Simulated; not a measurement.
# Lattice dynamics of BiTeBr (P3m1)

Task: relax BiTeBr (P3m1), then find its harmonic phonons.

Calculated with an electronic-structure code; DFT PBEsol, scalar-relativistic, plane waves, PAW.

**What experiment says.**

“Strongly spin-orbit coupled two-dimensional electron gas emerging near the surface of polar semiconductors” (2012, arxiv:1212.1552) quotes from earlier work for BiTeBr, polar trigonal layered (bulk crystal): band gap (minimum gap from optical studies) 0.6 eV [literature value from cited optical studies; n-type material, sample and temperature not …].

## 1. The structure

The structure is trigonal, space group P3m1 (No. 156). Conventional cell: a = 4.310 Å, b = 4.310 Å, c = 6.808 Å, α = 90.00°, β = 90.00°, γ = 120.00°. Bi has 3 Te at 3.03 Å and 3 Br at 3.11 Å nearest. Te has 3 Bi at 3.03 Å nearest. Nearest to Br lie 3 Bi at 3.11 Å. Farther neighbours and most contacts between anions are not listed.

## 2. Bringing the structure to rest

The cell and atoms are relaxed, since residual forces and stress would shift the frequencies.

input.yaml

```yaml
crystal:
  lattice:
    - [4.3096251506, 0.0, 0.0]
    - [-2.1548125753, 3.7322448612, 0.0]
    - [0.0, 0.0, 6.80777322]
  atoms:
    - { symbol: Bi, position: [0.0, 0.0, 0.00614795] }
    - { symbol: Te, position: [0.33333333, 0.66666667, 0.26093199] }
    - { symbol: Br, position: [0.66666667, 0.33333333, 0.73292006] }
kpoints:
  mp_grid: { grid: [9, 9, 4] }
hamiltonian:
  xc: pbesol
scf:
  occupations: { method: gaussian, width: 0.02 }
output:
  forces: true
  stress: true
  eigenvalues: true
relax:
  adjacent_minimum: "off"
  f_tol: 0.005
  max_steps: 80
  cell: { stress_tol: 0.05 }
```

Launch:

```
> dft run input.yaml --threads 4 --pin off --max-ram 14336MiB --backend cpu --events-out ev --progress --plain --runs-dir out
```

Numbers of over 12 decimals in the logs are rounded to 6 here.

The log of the run:

```text
Engine: dft, x86_64-unknown-linux-gnu
Pseudopotentials: kind: paw
Pseudopotential: Bi, paw, valence charge 15, recommended cutoff 420 eV (normal), Bi.paw
Pseudopotential: Te, paw, valence charge 16, recommended cutoff 420 eV (normal), Te.paw
Pseudopotential: Br, paw, valence charge 7, recommended cutoff 420 eV (normal), Br.paw
Functional definition: PBEsol
  exchange = pbesol_x
  correlation = pbesol_c
Crystal: 3 atoms, lattice volume = 109.500 Å³
Basis set: ecut = 420 eV, 2153 PW (Γ), exchange–correlation on 60×60×96 points (8 copies of the dense FFT grid, shifted against one another)
Bands: 23, of which v1, the nominal top of the filled ones, is band 19 counted from 1 (18 counted from 0)
Symmetry: 6 space group operations
Space group: P3m1 (ITA 156), of the structure as read, at distance tolerance 4.8e-5 Å
k-points: 43 of 324 (time reversal used)
Non-local potential: Bi, projectors of the file, l = 0: 2, l = 1: 2, l = 2: 2, l = 3: 2
Non-local potential: Te, projectors of the file, l = 0: 2, l = 1: 2, l = 2: 2, l = 3: 2
Non-local potential: Br, projectors of the file, l = 0: 2, l = 1: 2, l = 2: 2
PAW form: soft (Blöchl's): semilocal exchange-correlation on the pseudo side does not see the compensation charge
PAW frozen core: Bi, regenerated for the run's functional, and the local potential with it (the file was generated under x = pbe(κ = 0.804, μ = 0.219515), c = pbe(β = 0.066725))
PAW frozen core: Te, regenerated for the run's functional, and the local potential with it (the file was generated under x = pbe(κ = 0.804, μ = 0.219515), c = pbe(β = 0.066725))
PAW frozen core: Br, regenerated for the run's functional, and the local potential with it (the file was generated under x = pbe(κ = 0.804, μ = 0.219515), c = pbe(β = 0.066725))
PAW one-centre angular grid: Bi, 590 points (default); XC on 64 Gauss nodes
PAW one-centre angular grid: Te, 590 points (default); XC on 64 Gauss nodes
PAW one-centre angular grid: Br, 110 points (default); XC on 64 Gauss nodes
Initial density: superposition of atomic densities (neutral atoms: chi_scale 0, normalization atom), corrected by the library's trained network
Initial wavefunctions: pseudopotential atomic-orbital guess
Functional: x = pbesol(κ = 0.804, μ = 0.123457), c = pbesol(β = 0.046)
SCF iter   1: F=—  HF=-21881.388486 eV  |F-HF|=—  |Δ(HF+E_count)|=         —  Δρ=1.96e-3  dr2=8.68e-3  ethr=1.77e-3  ⟨swp⟩=7.7  Hψ=5217  notcnv=0
preconditioner: auto → Resta (q_TF=auto, 2.287 Å⁻¹)  ε∞=4.0  [insulator: Δε(μ)=1.197 eV  Ē_g=8.746 eV  σ=0.020 eV  W_gap=1.00  n_scr=22 (ndim 8)  ℏωp=15.1 eV  f_vac=0.073  D(μ)=0.00/eV (n_scr^D=0)  ε∞_Penn≈4.0]
SCF iter   2: F=—  HF=-21881.384950 eV  |F-HF|=—  |Δ(HF+E_count)|=   3.54e-3  Δρ=9.86e-4  dr2=9.85e-4  ethr=2.29e-5  ⟨swp⟩=2.6  Hψ=2014  notcnv=0
SCF iter   3: F=—  HF=-21881.385068 eV  |F-HF|=—  |Δ(HF+E_count)|=   1.18e-4  Δρ=4.02e-4  dr2=1.82e-4  ethr=2.59e-6  ⟨swp⟩=2.5  Hψ=1891  notcnv=0
SCF iter   4: F=—  HF=-21881.385173 eV  |F-HF|=—  |Δ(HF+E_count)|=   1.05e-4  Δρ=1.10e-4  dr2=1.98e-5  ethr=4.79e-7  ⟨swp⟩=2.0  Hψ=1254  notcnv=0
SCF iter   5: F=—  HF=-21881.385201 eV  |F-HF|=—  |Δ(HF+E_count)|=   2.80e-5  Δρ=2.18e-5  dr2=8.62e-7  ethr=5.22e-8  ⟨swp⟩=2.0  Hψ=1323  notcnv=0
SCF iter   6: F=—  HF=-21881.385203 eV  |F-HF|=—  |Δ(HF+E_count)|=   1.63e-6  Δρ=8.89e-6  dr2=1.62e-7  ethr=2.63e-10  ⟨swp⟩=8.0  Hψ=5447  notcnv=0
SCF iter   7: F=-21881.385203 eV  HF=-21881.385203 eV  |F-HF|=2.89e-8  |Δ(HF+E_count)|=   2.13e-7  Δρ=2.61e-6  dr2=1.61e-8  ethr=2.63e-10  ⟨swp⟩=6.0  Hψ=4205  notcnv=0
SCF 1 converged in 7 iterations: F = -21881.385203 eV  dr2 = 1.61e-8
  greatest PAW one-centre occupation: 0.998 electrons in one spin orbital (limit 2), on the Te atom at site 1 (counted from 0), in its partial waves of l = 2
relax step   1: F+E_penalty+E_count = -21881.38520288 eV  Δ(F+E_penalty+E_count) = +0.000e0 eV  max|allowed force component| = 1.152e-1 eV/Å  Δτ_max = 0.0000 Å  P = -1.079 GPa  Ω = 109.500 Å³  (7 SCF iters, dr2 threshold 1.00e-7 eV, accepted)
Crystal: 3 atoms, lattice volume = 104.717 Å³
Basis set: ecut = 420 eV, 2033 PW (Γ), exchange–correlation on 60×60×96 points (8 copies of the dense FFT grid, shifted against one another)
Initial density: handed on by an earlier stage of this run
Initial wavefunctions: those handed on with the density
iter 1 solved again at ethr=3.06e-5 eV; its pass at ethr=3.10e-3 eV (dr2=1.16e-2 eV) is discarded
SCF iter   1: F=—  HF=-21881.402455 eV  |F-HF|=—  |Δ(HF+E_count)|=         —  Δρ=1.64e-3  dr2=1.17e-2  ethr=3.06e-5  ⟨swp⟩=2.1  Hψ=6409  notcnv=0
preconditioner: auto → Resta (q_TF=auto, 2.304 Å⁻¹)  ε∞=4.0  [insulator: Δε(μ)=1.200 eV  Ē_g=8.851 eV  σ=0.020 eV  W_gap=1.00  n_scr=22 (ndim 8)  ℏωp=15.4 eV  f_vac=0.050  D(μ)=0.00/eV (n_scr^D=0)  ε∞_Penn≈4.0]
SCF iter   2: F=—  HF=-21881.399819 eV  |F-HF|=—  |Δ(HF+E_count)|=   2.64e-3  Δρ=7.31e-4  dr2=1.45e-3  ethr=3.06e-5  ⟨swp⟩=2.2  Hψ=1278  notcnv=0
SCF iter   3: F=—  HF=-21881.399482 eV  |F-HF|=—  |Δ(HF+E_count)|=   3.37e-4  Δρ=3.26e-4  dr2=2.12e-4  ethr=3.81e-6  ⟨swp⟩=2.0  Hψ=1187  notcnv=0
SCF iter   4: F=—  HF=-21881.399446 eV  |F-HF|=—  |Δ(HF+E_count)|=   3.58e-5  Δρ=1.01e-4  dr2=2.94e-5  ethr=5.58e-7  ⟨swp⟩=2.0  Hψ=1374  notcnv=0
SCF iter   5: F=—  HF=-21881.399446 eV  |F-HF|=—  |Δ(HF+E_count)|=   5.99e-7  Δρ=3.94e-5  dr2=1.80e-6  ethr=7.73e-8  ⟨swp⟩=2.7  Hψ=1492  notcnv=0
SCF iter   6: F=-21881.399448 eV  HF=-21881.399448 eV  |F-HF|=1.03e-7  |Δ(HF+E_count)|=   2.39e-6  Δρ=9.81e-6  dr2=1.54e-7  ethr=7.89e-10  ⟨swp⟩=8.0  Hψ=5335  notcnv=0
SCF 2 converged in 6 iterations: F = -21881.399448 eV  dr2 = 1.54e-7
relax step   2: F+E_penalty+E_count = -21881.39944816 eV  Δ(F+E_penalty+E_count) = -1.425e-2 eV  max|allowed force component| = 4.337e-2 eV/Å  Δτ_max = 0.0336 Å  P = +0.079 GPa  Ω = 104.717 Å³  energy of the carried Pulay correction = +6.642e-4 eV  (6 SCF iters, dr2 threshold 3.00e-7 eV, accepted)
Crystal: 3 atoms, lattice volume = 104.083 Å³
Basis set: ecut = 420 eV, 2021 PW (Γ), exchange–correlation on 60×60×96 points (8 copies of the dense FFT grid, shifted against one another)
iter 1 solved again at ethr=7.37e-7 eV; its pass at ethr=3.10e-3 eV (dr2=2.80e-4 eV) is discarded
SCF iter   1: F=—  HF=-21881.400781 eV  |F-HF|=—  |Δ(HF+E_count)|=         —  Δρ=4.20e-4  dr2=2.20e-4  ethr=7.37e-7  ⟨swp⟩=2.9  Hψ=6594  notcnv=0
preconditioner: auto → Resta (q_TF=auto, 2.307 Å⁻¹)  ε∞=4.0  [insulator: Δε(μ)=1.182 eV  Ē_g=8.866 eV  σ=0.020 eV  W_gap=1.00  n_scr=22 (ndim 8)  ℏωp=15.4 eV  f_vac=0.046  D(μ)=0.00/eV (n_scr^D=0)  ε∞_Penn≈4.0]
SCF iter   2: F=—  HF=-21881.400746 eV  |F-HF|=—  |Δ(HF+E_count)|=   3.45e-5  Δρ=2.26e-4  dr2=4.33e-5  ethr=5.79e-7  ⟨swp⟩=1.0  Hψ=994  notcnv=0
SCF iter   3: F=—  HF=-21881.400737 eV  |F-HF|=—  |Δ(HF+E_count)|=   9.51e-6  Δρ=5.38e-5  dr2=5.24e-6  ethr=1.14e-7  ⟨swp⟩=2.1  Hψ=1226  notcnv=0
SCF iter   4: F=—  HF=-21881.400737 eV  |F-HF|=—  |Δ(HF+E_count)|=   2.99e-7  Δρ=1.53e-5  dr2=5.14e-7  ethr=1.38e-8  ⟨swp⟩=2.0  Hψ=1259  notcnv=0
SCF iter   5: F=-21881.400737 eV  HF=-21881.400737 eV  |F-HF|=5.30e-8  |Δ(HF+E_count)|=   1.94e-7  Δρ=6.04e-6  dr2=6.31e-8  ethr=3.09e-10  ⟨swp⟩=6.6  Hψ=4845  notcnv=0
SCF 3 converged in 5 iterations: F = -21881.400737 eV  dr2 = 6.31e-8
relax step   3: F+E_penalty+E_count = -21881.40073740 eV  Δ(F+E_penalty+E_count) = -1.289e-3 eV  max|allowed force component| = 3.267e-2 eV/Å  Δτ_max = 0.0172 Å  P = -0.002 GPa  Ω = 104.083 Å³  energy of the carried Pulay correction = +7.545e-4 eV  (5 SCF iters, dr2 threshold 1.18e-7 eV, accepted)
[...]
relax step   4: F+E_penalty+E_count = -21881.40187860 eV  Δ(F+E_penalty+E_count) = -1.141e-3 eV  max|allowed force component| = 1.816e-2 eV/Å  Δτ_max = 0.0194 Å  P = +0.027 GPa  Ω = 103.205 Å³  energy of the carried Pulay correction = +8.803e-4 eV  (5 SCF iters, dr2 threshold 8.63e-8 eV, accepted)
[...]
relax step   5: F+E_penalty+E_count = -21881.40189306 eV  Δ(F+E_penalty+E_count) = -1.446e-5 eV  max|allowed force component| = 2.238e-3 eV/Å  Δτ_max = 0.0015 Å  P = -0.006 GPa  Ω = 103.339 Å³  energy of the carried Pulay correction = +8.610e-4 eV  (5 SCF iters, dr2 threshold 2.06e-8 eV, accepted)
Basis set: ecut = 420 eV, 1971 PW (Γ), exchange–correlation on 60×60×90 points (8 copies of the dense FFT grid, shifted against one another)
Initial wavefunctions: pseudopotential atomic-orbital guess (no wavefunctions were taken with the density)
iter 1 solved again at ethr=5.06e-7 eV; its pass at ethr=3.10e-3 eV (dr2=1.92e-4 eV) is discarded
SCF iter   1: F=—  HF=-21881.401006 eV  |F-HF|=—  |Δ(HF+E_count)|=         —  Δρ=5.70e-5  dr2=5.65e-7  ethr=5.06e-7  ⟨swp⟩=3.6  Hψ=8038  notcnv=0
preconditioner: auto → Resta (q_TF=auto, 2.309 Å⁻¹)  ε∞=4.1  [insulator: Δε(μ)=1.113 eV  Ē_g=8.869 eV  σ=0.020 eV  W_gap=1.00  n_scr=22 (ndim 8)  ℏωp=15.5 eV  f_vac=0.042  D(μ)=0.00/eV (n_scr^D=0)  ε∞_Penn≈4.1]
SCF iter   2: F=—  HF=-21881.401000 eV  |F-HF|=—  |Δ(HF+E_count)|=   5.73e-6  Δρ=2.96e-5  dr2=1.54e-7  ethr=1.49e-9  ⟨swp⟩=2.6  Hψ=1857  notcnv=0
SCF iter   3: F=—  HF=-21881.401000 eV  |F-HF|=—  |Δ(HF+E_count)|=   1.63e-7  Δρ=3.49e-6  dr2=8.74e-9  ethr=4.05e-10  ⟨swp⟩=2.0  Hψ=1804  notcnv=0
SCF iter   4: F=—  HF=-21881.401000 eV  |F-HF|=—  |Δ(HF+E_count)|=  3.17e-10  Δρ=9.18e-7  dr2=8.77e-10  ethr=2.30e-11  ⟨swp⟩=2.0  Hψ=1558  notcnv=0
SCF iter   5: F=—  HF=-21881.401000 eV  |F-HF|=—  |Δ(HF+E_count)|=  1.49e-10  Δρ=3.29e-7  dr2=9.12e-11  ethr=2.31e-12  ⟨swp⟩=2.0  Hψ=1281  notcnv=0
SCF iter   6: F=-21881.401000 eV  HF=-21881.401000 eV  |F-HF|=7.28e-12  |Δ(HF+E_count)|=  4.73e-11  Δρ=9.82e-8  dr2=1.71e-11  ethr=1.00e-12  ⟨swp⟩=7.1  Hψ=5262  notcnv=0
SCF 6 converged in 6 iterations: F = -21881.401000 eV  dr2 = 1.71e-11
relax step   6: F+E_penalty+E_count = -21881.40100009 eV  Δ(F+E_penalty+E_count) = +8.930e-4 eV  max|allowed force component| = 2.134e-3 eV/Å  Δτ_max = 0.0000 Å  P = -0.005 GPa  Ω = 103.339 Å³  stress off target by 6.30e-3 GPa  SCF on the basis re-selected at this cell (its energy is not comparable with the rows above)  (6 SCF iters)
basis re-selected at this cell: Δ(F+E_penalty+E_count) = +8.930e-4 eV, ΔP = +0.001 GPa vs the last step (what re-selecting the basis moved, of the pressure what is left beyond the Pulay correction that the steps carried, after the strain that the cell walked since its last selection, with what the two solves' SCF thresholds leave and, on support functions, any second-order correction that the steps lacked; it is no measure of the basis error at this ecutwfc). The dense FFT grid was sized anew with the basis: this SCF ran on 30×30×45 points, the steps before it on 30×30×48, so part of this shift can come from that change (see relax.cell in the input reference). [rest of the remark cut]
SCF converged after 6 iterations
Free energy (F): -21881.401000 eV
Harris-Foulkes:  -21881.401000 eV  (|F-HF|=7.28e-12)
Internal energy: -21881.401000 eV  (E = F + TS)
E sigma→0 (E₀):  -21881.401000 eV
Fermi energy:    6.883705 eV
--- Per-component energies (eV) ---
  E_band       = -441.003369
  E_kinetic    = 615.028753
  E_local      = -3614.331228  (includes V_loc(G=0)·N_el)
  E_nonlocal   = 326.269063
  E_hartree    = 1631.391407
  E_xc         = -535.194127
  E_vxc        = -351.988028  (∫ρ·V_xc dr)
  E_paw        = -17296.578597  (= ΣΔE_a)
  E_vpaw       = -678.764145  (= ΣTr[D̂ρ^β])
  E_aug_tail   = -0.000658  (compensation charges beyond the density's cutoff)
  E_ewald      = -3008.542451
  E_core_change = 0.556838  (= ΣΔE_core)
  E_smearing   = -0.000000  (= −TS)
  E_closure    = 0.000000  (closes the sum)
  Σ components = -21881.401000   (vs F -21881.401000, Δ=0.00e0)
--- Forces (eV/Å), atoms counted from 1 ---
  atom   1  Bi    -0.00000000     0.00000000     0.00213292
  atom   2  Te    -0.00000000    -0.00000000    -0.00161390
  atom   3  Br     0.00000000     0.00000000    -0.00052104
  max |Σ_I F_I| component: 2.02e-6 eV/Å
--- Stress (GPa, compression-positive) ---
       -0.004087       0.000000      -0.000000
        0.000000      -0.004087       0.000000
       -0.000000       0.000000      -0.006301
  P = ⅓ Tr σ = -0.0048 GPa (-0.048 kbar)
--- Band table (eV; the first three rows and the last of 43) ---
  k-point 0: bands = [... 15 lower, 4.3626, 5.4398, 5.6688, 5.6688, 7.9256, 8.7115, 8.7115, 12.6457]
  k-point 1: bands = [... 15 lower, 4.3488, 5.7316, 5.7316, 5.9024, 7.7181, 8.5795, 8.5795, 12.5671]
  k-point 2: bands = [... 15 lower, 4.3357, 5.7971, 5.7971, 6.3271, 7.4403, 8.4489, 8.4489, 12.2833]
  k-point 42: bands = [... 15 lower, 2.5893, 5.0447, 5.4741, 5.8131, 8.3604, 9.2810, 9.7071, 13.3734]
--- Relaxed structure (5 steps of the walk, 5 accepted, 1 SCFs on fresh bases) ---
  F+E_penalty+E_count = -21881.40100009 eV   max|allowed force component| = 2.134e-3 eV/Å   (the final SCF, on the basis selected at the relaxed cell)
  cell:  # Å, volume = 103.3391 Å³
    - [4.261815, 0, -1.469401381585715e-17]
    - [-2.130907, 3.690840, 9.84312283882686e-19]
    - [-2.3211650724676527e-17, -1.1605825362338231e-17, 6.569689]
  atoms:
    - { symbol: Bi, position: [0, 0, 0.00570345] }
    - { symbol: Te, position: [0.333333, 0.666667, 0.270738] }
    - { symbol: Br, position: [0.666667, 0.333333, 0.723559] }
```

It took 13 s on 4 threads of Intel Xeon Platinum 8488C (Sapphire Rapids), shared host; peak memory 0.54 GiB.

Relaxation path:

```
step  energy less that of the first step (eV)  largest force component (eV/Å)  pressure (GPa)  volume (Å³)
   1                                   0.0000                          0.1152           -1.08       109.50
   2                                  -0.0142                          0.0434            0.08       104.72
   3                                  -0.0155                          0.0327            0.00       104.08
   4                                  -0.0167                          0.0182            0.03       103.20
   5                                  -0.0167                          0.0022           -0.01       103.34
  6*                                  -0.0158                          0.0021            0.00       103.34
```

Relaxation steps marked * repeat the geometry before them on a plane-wave basis chosen anew for their cell, so energy and pressure can jump there.

Forces are held to the 6 operations that the run works with; a distortion that breaks them can't arise in this run.

```
conventional cell, symmetrised  before  after  change
                         a (Å)   4.310  4.262  -1.1 %
                         b (Å)   4.310  4.262  -1.1 %
                         c (Å)   6.808  6.570  -3.5 %
              volume (Å³/atom)   36.50  34.45  -5.6 %
```

The atoms that moved most (Å, as changes of fractional coordinates times the final cell):

```
atom     dx     dy      dz  length
 Te2  0.000  0.000   0.064   0.064
 Br3  0.000  0.000  -0.061   0.061
```

The relaxed structure:

```
Bi Te Br
1.0
     4.26181    0.00000    0.00000
    -2.13091    3.69084    0.00000
     0.00000    0.00000    6.56969
Bi Te Br
1 1 1
Direct
  0.00000 0.00000 0.00570
  0.33333 0.66667 0.27074
  0.66667 0.33333 0.72356
```

Numbers from this step:

| Quantity | Value |
| --- | --- |
| pressure | -0.004825 GPa |
| gap on the k-mesh | 1.113 eV |
| volume per atom | 34.45 Å³ |
| direct gap on mesh | 1.113 eV |

In this step the volume went from 36.50 to 34.45 Å³/atom.

(Part 1 of 2 ends here.)

[Logs are printed without paths, hosts, clocks, repeated set-up lines and the standing remarks that a program may print on its own settings, such as how far it seeks lower states.]

[Hosts, paths, dates, database ids (printed as entryN), source tags and the programs' standing remarks are cut or masked in the printed files.]
